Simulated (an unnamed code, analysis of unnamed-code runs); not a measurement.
# Formation energy and levels of the self-interstitial N_i (4-fold void) in AlN (F-43m)

Aim: at which Fermi levels does N_i (4-fold void) in AlN (F-43m) change its charge? The model is a cell of 54 host atoms with 1 N put in.

Method: place-levels on PBE runs: charge-transition levels and formation energies with image-charge correction and potential alignment at the atomic sites; PAW set soft_1, in the unnamed code.

## 1. Set-up

The cell holds 55 atoms: 27 Al and 28 N. Cell: a = 9.339 Å, b = 9.339 Å, c = 9.339 Å, α = 60.0°, β = 60.0°, γ = 60.0°. It derives from AlN (space group F-43m). Nearest the centre at fractional (0.250, 0.917, 0.250): N55 at 0.00 Å, Al21 at 1.91 Å, Al3 at 1.91 Å, Al19 at 1.91 Å, Al33 at 1.91 Å, N20 at 2.20 Å, N4 at 2.20 Å, N2 at 2.20 Å.

Structure file:

```xyz
55
Lattice="0.0000 6.6037 6.6037 6.6037 0.0000 6.6037 6.6037 6.6037 0.0000" Properties=species:S:1:pos:R:3 pbc="T T T"
Al    0.0000    0.0000    0.0000
N     1.1006    1.1006    1.1006
Al    2.2012    2.2012    0.0000
N     3.3019    3.3019    1.1006
Al    4.4025    4.4025    0.0000
N     5.5031    5.5031    1.1006
Al    2.2012    0.0000    2.2012
N     3.3019    1.1006    3.3019
Al    4.4025    2.2012    2.2012
N     5.5031    3.3019    3.3019
Al    6.6037    4.4025    2.2012
N     7.7044    5.5031    3.3019
Al    4.4025    0.0000    4.4025
N     5.5031    1.1006    5.5031
Al    6.6037    2.2012    4.4025
N     7.7044    3.3019    5.5031
Al    8.8050    4.4025    4.4025
N     9.9056    5.5031    5.5031
Al    0.0000    2.2012    2.2012
N     1.1006    3.3019    3.3019
Al    2.2012    4.4025    2.2012
N     3.3019    5.5031    3.3019
Al    4.4025    6.6037    2.2012
N     5.5031    7.7044    3.3019
Al    2.2012    2.2012    4.4025
N     3.3019    3.3019    5.5031
Al    4.4025    4.4025    4.4025
N     5.5031    5.5031    5.5031
Al    6.6037    6.6037    4.4025
N     7.7044    7.7044    5.5031
Al    4.4025    2.2012    6.6037
N     5.5031    3.3019    7.7044
Al    6.6037    4.4025    6.6037
N     7.7044    5.5031    7.7044
Al    8.8050    6.6037    6.6037
N     9.9056    7.7044    7.7044
Al    0.0000    4.4025    4.4025
N     1.1006    5.5031    5.5031
Al    2.2012    6.6037    4.4025
N     3.3019    7.7044    5.5031
Al    4.4025    8.8050    4.4025
N     5.5031    9.9056    5.5031
Al    2.2012    4.4025    6.6037
N     3.3019    5.5031    7.7044
Al    4.4025    6.6037    6.6037
N     5.5031    7.7044    7.7044
Al    6.6037    8.8050    6.6037
N     7.7044    9.9056    7.7044
Al    4.4025    4.4025    8.8050
N     5.5031    5.5031    9.9056
Al    6.6037    6.6037    8.8050
N     7.7044    7.7044    9.9056
Al    8.8050    8.8050    8.8050
N     9.9056    9.9056    9.9056
N     7.7044    3.3019    7.7044
```

Known beforehand: the electronic dielectric constant, 4.64, and the static one, 8.51, computed on the host (DFPT, PBEsol, on the r2SCAN cell), and a cell off the functional's own equilibrium shifts the ionic part.

The cell's shortest repeat is 9.3 Å.

## 2. What was run first

Levels follow from differences of total energies between charge states, each relaxed by itself.

Random displacements of about 0.05 Å break the site symmetry at the start, so that the relaxation can reach a distorted minimum if there is one. Forces are taken at the zone centre alone. The cell holds 1 electron more than the neutral one, with a uniform background that keeps it neutral on the whole.

The sampling was tested on the host first: at the k-points planned (1x1x1 Gamma-centred) its energy lies 0.099 eV an atom from the dense-mesh value, so the final energies take a denser sampling.

One state's input; the others differ in charge, spin, start and seed, and in occupations where the table says so.

Contents of qm1.relax_smeared/input.yaml:

```yaml
crystal:
  lattice:
    - [0.0, 2.20124979, 2.20124979]
    - [2.20124979, 0.0, 2.20124979]
    - [2.20124979, 2.20124979, 0.0]
  atoms:
    - { symbol: Al, position: [0.0, 0.0, 0.0] }
    - { symbol: "N", position: [0.25, 0.25, 0.25] }
  supercell: [3, 3, 3]
  defects: [{ interstitial: { symbol: "N", position: [0.25, 0.916667, 0.25] } }]
total_charge: -1
basis:
  ecutwfc: 420
  xc_grid: 2
hamiltonian:
  xc: pbe
  pseudopotentials: { kind: paw, paw: { folder: soft_1 } }
kpoints:
  mp_grid: { grid: [1, 1, 1] }
scf:
  occupations: { method: fermi_dirac, width: 0.01 }
  max_iter: 80
output:
  forces: true
  charged_corrections: { epsilon: 4.64, static_epsilon: 8.51 }
relax:
  f_tol: 0.01
  max_steps: 80
  random_displacement: { amplitude: 0.05, seed: 5401 }
checkpoint:
  write: "../qm1.relax_smeared.run"
  compress: false
  write_wavefunctions: true
  write_every: 100000
```

Launch:

```bash
dft run input.yaml --threads 4 --pin off --max-ram 7536MiB --backend cpu --events-out ev --progress --plain --runs-dir out
```

The relaxed structure is kept and the sampling changed to a 2×2×2 shifted mesh.

The run of this state that the levels use, under PBE:

Contents of qm1.point/input.yaml:

```yaml
crystal:
  checkpoint: "../qm1.relax_smeared.run"
  host: checkpoint
total_charge: -1
basis:
  ecutwfc: 420
  xc_grid: 2
hamiltonian:
  xc: pbe
  pseudopotentials: { kind: paw, paw: { folder: soft_1 } }
kpoints:
  mp_grid: { grid: [2, 2, 2], shift: [0.5, 0.5, 0.5] }
scf:
  occupations: { method: fermi_dirac, width: 0.01 }
  max_iter: 80
output:
  forces: true
  eigenvalues: true
  charged_corrections:
    epsilon: 4.64
    static_epsilon: 8.51
    defect_position: [0.25, 0.916667, 0.25]
  eigenstates: { localisation: true }
  populations: true
  band_densities: [{ bands: [v1, v1] }, { bands: [c1, c1] }]
  write_density: true
  write_potential: true
  volumetric_format: npy
checkpoint:
  read: "../qm1.relax_smeared.run"
  write: "../qm1.point.run"
  compress: false
  write_wavefunctions: false
  write_every: 100000
```

Relaxations under PBE at the zone centre alone; times on 4 threads of Arm Neoverse V1, shared host:

| charge | moment (μB) | occupations | outcome | steps | largest displacement against the far atoms (Å) | time |
| --- | --- | --- | --- | --- | --- | --- |
| −1 | 0 | fermi-dirac | converged | 29 | 1.77 | 68 s |
| −1 | 2 | fermi-dirac | converged | 12 | 0.26 | 54 s |
| 0 | 1 | fermi-dirac | converged | 7 | 0.12 | 49 s |

Single points under PBE at a 2×2×2 shifted mesh; times on 4 threads of Arm Neoverse V1, shared host:

```csv
charge,moment (μB),occupations,outcome,time
−1,0,fermi-dirac,converged,35 s
−1,2,fermi-dirac,converged,70 s
0,1,fermi-dirac,converged,73 s
```

Distances (Å) from N55 to the nearest atoms after relaxation with PBE:

| charge | moment (μB) | 1. | 2. | 3. | 4. | 5. | 6. |
| --- | --- | --- | --- | --- | --- | --- | --- |
| −1 | 0 | N 1.49 | Al 1.75 | Al 1.91 | Al 1.91 | N 2.49 | N 2.72 |
| −1 | 2 | Al 1.87 | Al 1.87 | Al 1.87 | Al 1.87 | N 2.29 | N 2.29 |
| 0 | 1 | Al 1.91 | Al 1.91 | Al 1.91 | Al 1.91 | N 2.31 | N 2.32 |

## 3. Levels against the band edges, PBE

A charged cell interacts with its images and the background, and its potential has another zero than the host's. place-levels removes the first by a point-charge model, screened by the static dielectric constant since the ions have relaxed around the charge, and the second by comparing potentials at atoms far from the defect.

The host is a run of the defect-free crystal in the same cutoffs, grids and k-points, so that basis and sampling errors cancel in part in the differences. Its band edges come from a run of the primitive cell that searches the zone for them. Chemical potentials are energies per atom of N (N2 molecule), run with the same functional and cutoff.

Contents of levels.point.yaml:

```yaml
host:
  run: host.point.run
  levels_from: { run: edges.point.run }
states: [qm1.point.run, qm1_M2.point.run, q0_M1.point.run]
geometry_from:
  qm1.point.run: qm1.relax_smeared.run
  qm1_M2.point.run: qm1_M2.relax_smeared.run
  q0_M1.point.run: q0_M1.relax_smeared.run
chemical_potentials:
  "N":
    energy: -384.01636
    dataset: "<sha256 of the dataset>"
epsilon: 4.64
static_epsilon: 8.51
vertical:
  - { from: qm1.point.run, to: qm1.point_neutral.run }
  - { from: qm1_M2.point.run, to: qm1_M2.point_neutral.run }
```

Launch:

```bash
dft place-levels levels.point.yaml -- --threads 4 --pin off --max-ram 7536MiB
```

Numbers of over 12 decimals in the logs are rounded to 6 here.

The log of the run:

```text
[... repeated set-up lines and file paths are left out, and long positions are rounded to six places ...]
(0/-1) 0.186 eV beneath the valence edge, in the valence band
formation energy of charge 0: +7.549 eV with the Fermi level at the valence edge
formation energy of charge -1: +7.363 eV with the Fermi level at the valence edge
vertical -1 to 0: no energy, since no alignment is typed
  the change from vertical[0].from (qm1.point.run) to vertical[0].to (qm1.point_neutral.run): by its potential at epsilon 4.64 it stands at 0.102 0.730 0.390, with an rms radius of about 1.5 Å (0.6 1.0 1.0 Å across the planes of the cell's vectors); [...]
vertical -1 to 0: no energy, since no alignment is typed
  the change from vertical[1].from (qm1_M2.point.run) to vertical[1].to (qm1_M2.point_neutral.run): by its spins about the atoms it stands at 0.254 0.923 0.254, with an rms radius of about 2.3 Å (1.4 1.3 1.4 Å across the planes of the cell's vectors); [...]
  edges by pbe of host.levels_from (edges.point.run), its mesh sampled to repeats of 34.24 Å (the valence edge +0.036 eV and the conduction edge -0.398 eV from those of the host's own run), gap 3.311 eV; the host is sampled to repeats of 18.68 Å
  the defect's cells are sampled to repeats of 18.68 Å, like sampling
  charge 0: +0.000 eV for its dipole among its images, +0.000 omitted
  charge -1: -25323.7870 eV with its correction of +0.118 eV, at epsilon 8.51, aligned at sites: +0.1754 eV, mean over 24 atomic sites at or beyond 4.67 Å from the defect at [0.2500, 0.9167, 0.2500], with +0.000000 for the charge's moments and without [...]
  charge -1: states[1] (qm1_M2.point.run) stands 1.756 eV higher, with a moment of 2.00 μB against 0.00
  of states[0] (qm1.point.run): how wide its charge is, is not read beside other atoms or cores, and a band state would take no correction. [...]
  of states[1] (qm1_M2.point.run): it parts from the run at its places by a charge that spreads by about 1.4 Å along one vector (1.3 Å or more is wide), by the spins about the atoms, where the cell does not tell a trapped carrier from a band state. [...]
  of vertical[1].from (qm1_M2.point.run): it parts from the run at its places by a charge that spreads by about 1.4 Å along one vector (1.3 Å or more is wide), by the spins about the atoms, where the cell does not tell a trapped carrier from a band state. [...]
  vertical[1].to (qm1_M2.point_neutral.run): levels filled in part (TS 0.002 eV): its energy is of no whole electron's
  of vertical[1].to (qm1_M2.point_neutral.run): it set out from the moments of a save, which an earlier run chose (saved_moments_taken)
```

Run time: 0.39 s. Hardware: 4 threads of Arm Neoverse V1, shared host.

Levels between the charges placed, in eV above the valence top:

```
     gap (eV)  (0/−1)
PBE      3.31   -0.19
```

Corrections by state:

```csv
charge,moment (μB),image terms and alignment (eV),band filling (eV),ε used,"over the lowest of its charge, as the program ranks them, band filling apart (eV)"
0,1.0,0.000,-,-,0.000
−1,0.0,0.118,-,8.51,0.000
−1,2.0,0.146,-,8.51,1.756
```

The charged structures listed were also run neutral, and place-levels reads from each pair, by the potential or the spins, how wide the charge is by which they differ; that can be the carrier of either run.

```csv
charge,rms radius (Å),spread where it is widest against the cell (Å),wide from (Å),reading
−1,1.5,1.00,1.32,narrow
```

The neutral runs of these pairs need not share the spin of the lowest neutral state, and very wide values only mean spread over the cell.

From the program's caveats on the states, each cut to its opening words:

- charge −1: how wide its charge is, is not read beside other atoms or cores, and a band state would take no correction
- charge −1: the far atoms show a dipole or second moment of the defect's charge, for which the correction takes or leaves out 0.479 eV: further moments aren't read, and [...]
- charge −1 (2 μB): it parts from the run at its places by a charge that spreads by about 1.4 Å along one vector (1.3 Å or more is wide), by the spins about the atoms, where the [...]
- charge −1 (2 μB): its alignment with the host at atomic sites is doubtful: the mean over the far sites moves by +0.0508 eV from their farther parts to their nearer, more than [...]

The host's formation energy from the elements is -1.346 eV per atom; it sets how far the chemical potentials can move.

Formation energies (eV), Al-rich (Δμ(Al) = 0.00 eV, Δμ(N) = -2.69 eV):

```csv
charge,Fermi level at the valence top,at the conduction bottom
0,10.24,10.24
−1,10.05,6.74
```

Formation energies (eV), N-rich (Δμ(N) = 0.00 eV, Δμ(Al) = -2.69 eV):

| charge | Fermi level at the valence top | at the conduction bottom |
| --- | --- | --- |
| 0 | 7.55 | 7.55 |
| −1 | 7.36 | 4.05 |

## 4. Summary of results

| Quantity | Value |
| --- | --- |
| gap of the host | 3.31 eV (PBE) |
| level (0/minus 1) | 0.19 eV below the valence top |
| lowest of the charges placed, just above the valence top (0.02 eV) | −1 |
| lowest of the charges placed, just below the conduction bottom (0.02 eV) | −1 |
| lowest formation energy at mid-gap of the charges run, Al-rich | 8.40 eV |
| lowest formation energy at mid-gap of the charges run, N-rich | 5.71 eV |
| standing of these levels | doubtful, see below |

In words: Of the charges placed (−1 and 0), −1 is the lowest from 0.02 eV above the valence top to 0.02 eV below the conduction bottom, a gap of 3.31 eV. A neutral run at a charged structure lies 1.82 eV below the neutral state placed. Unless it holds a band carrier, charge 0 isn't at its lowest here, and with that energy the steps would read (0/−1) 1.63 eV, which can change which charges are lowest. Charges above 0 and below −1 were not placed, so these runs say nothing of levels that involve them. States placed: 0 at 1 μB; −1 at 0 μB and 2 μB. Other spin states or structures, where not listed, weren't placed. At charge −1 the atom put in ends up to 1.7 Å from its starting place, so the name tells the start alone and the levels can join different sites. The program doubts the alignment of potentials for at least one state, a sign that the cell is small. Keep in mind: PBE makes the gap too small and tends to spread out bound carriers; where a gas molecule sets a chemical potential or the host's formation energy, its binding is uncorrected; force components of up to 0.12 eV/Å remain in a run at the final settings.

[Logs are printed without paths, hosts, clocks, repeated set-up lines and the standing remarks that a program may print on its own settings, such as how far it seeks lower states.]

[Hosts, paths, dates, database ids (printed as entryN), source tags and the programs' standing remarks are cut or masked in the printed files.]

[Where a table of states has a column of steps, it counts the stored structures, which are thinned; the runs took as many ionic steps or more.]

[A defect's name tells the site on which it was built; relaxed atoms can leave that site.]

[For some hosts the program warned that the k-mesh of the response run may be too coarse for force constants and the static dielectric constant; such warnings are not shown here.]
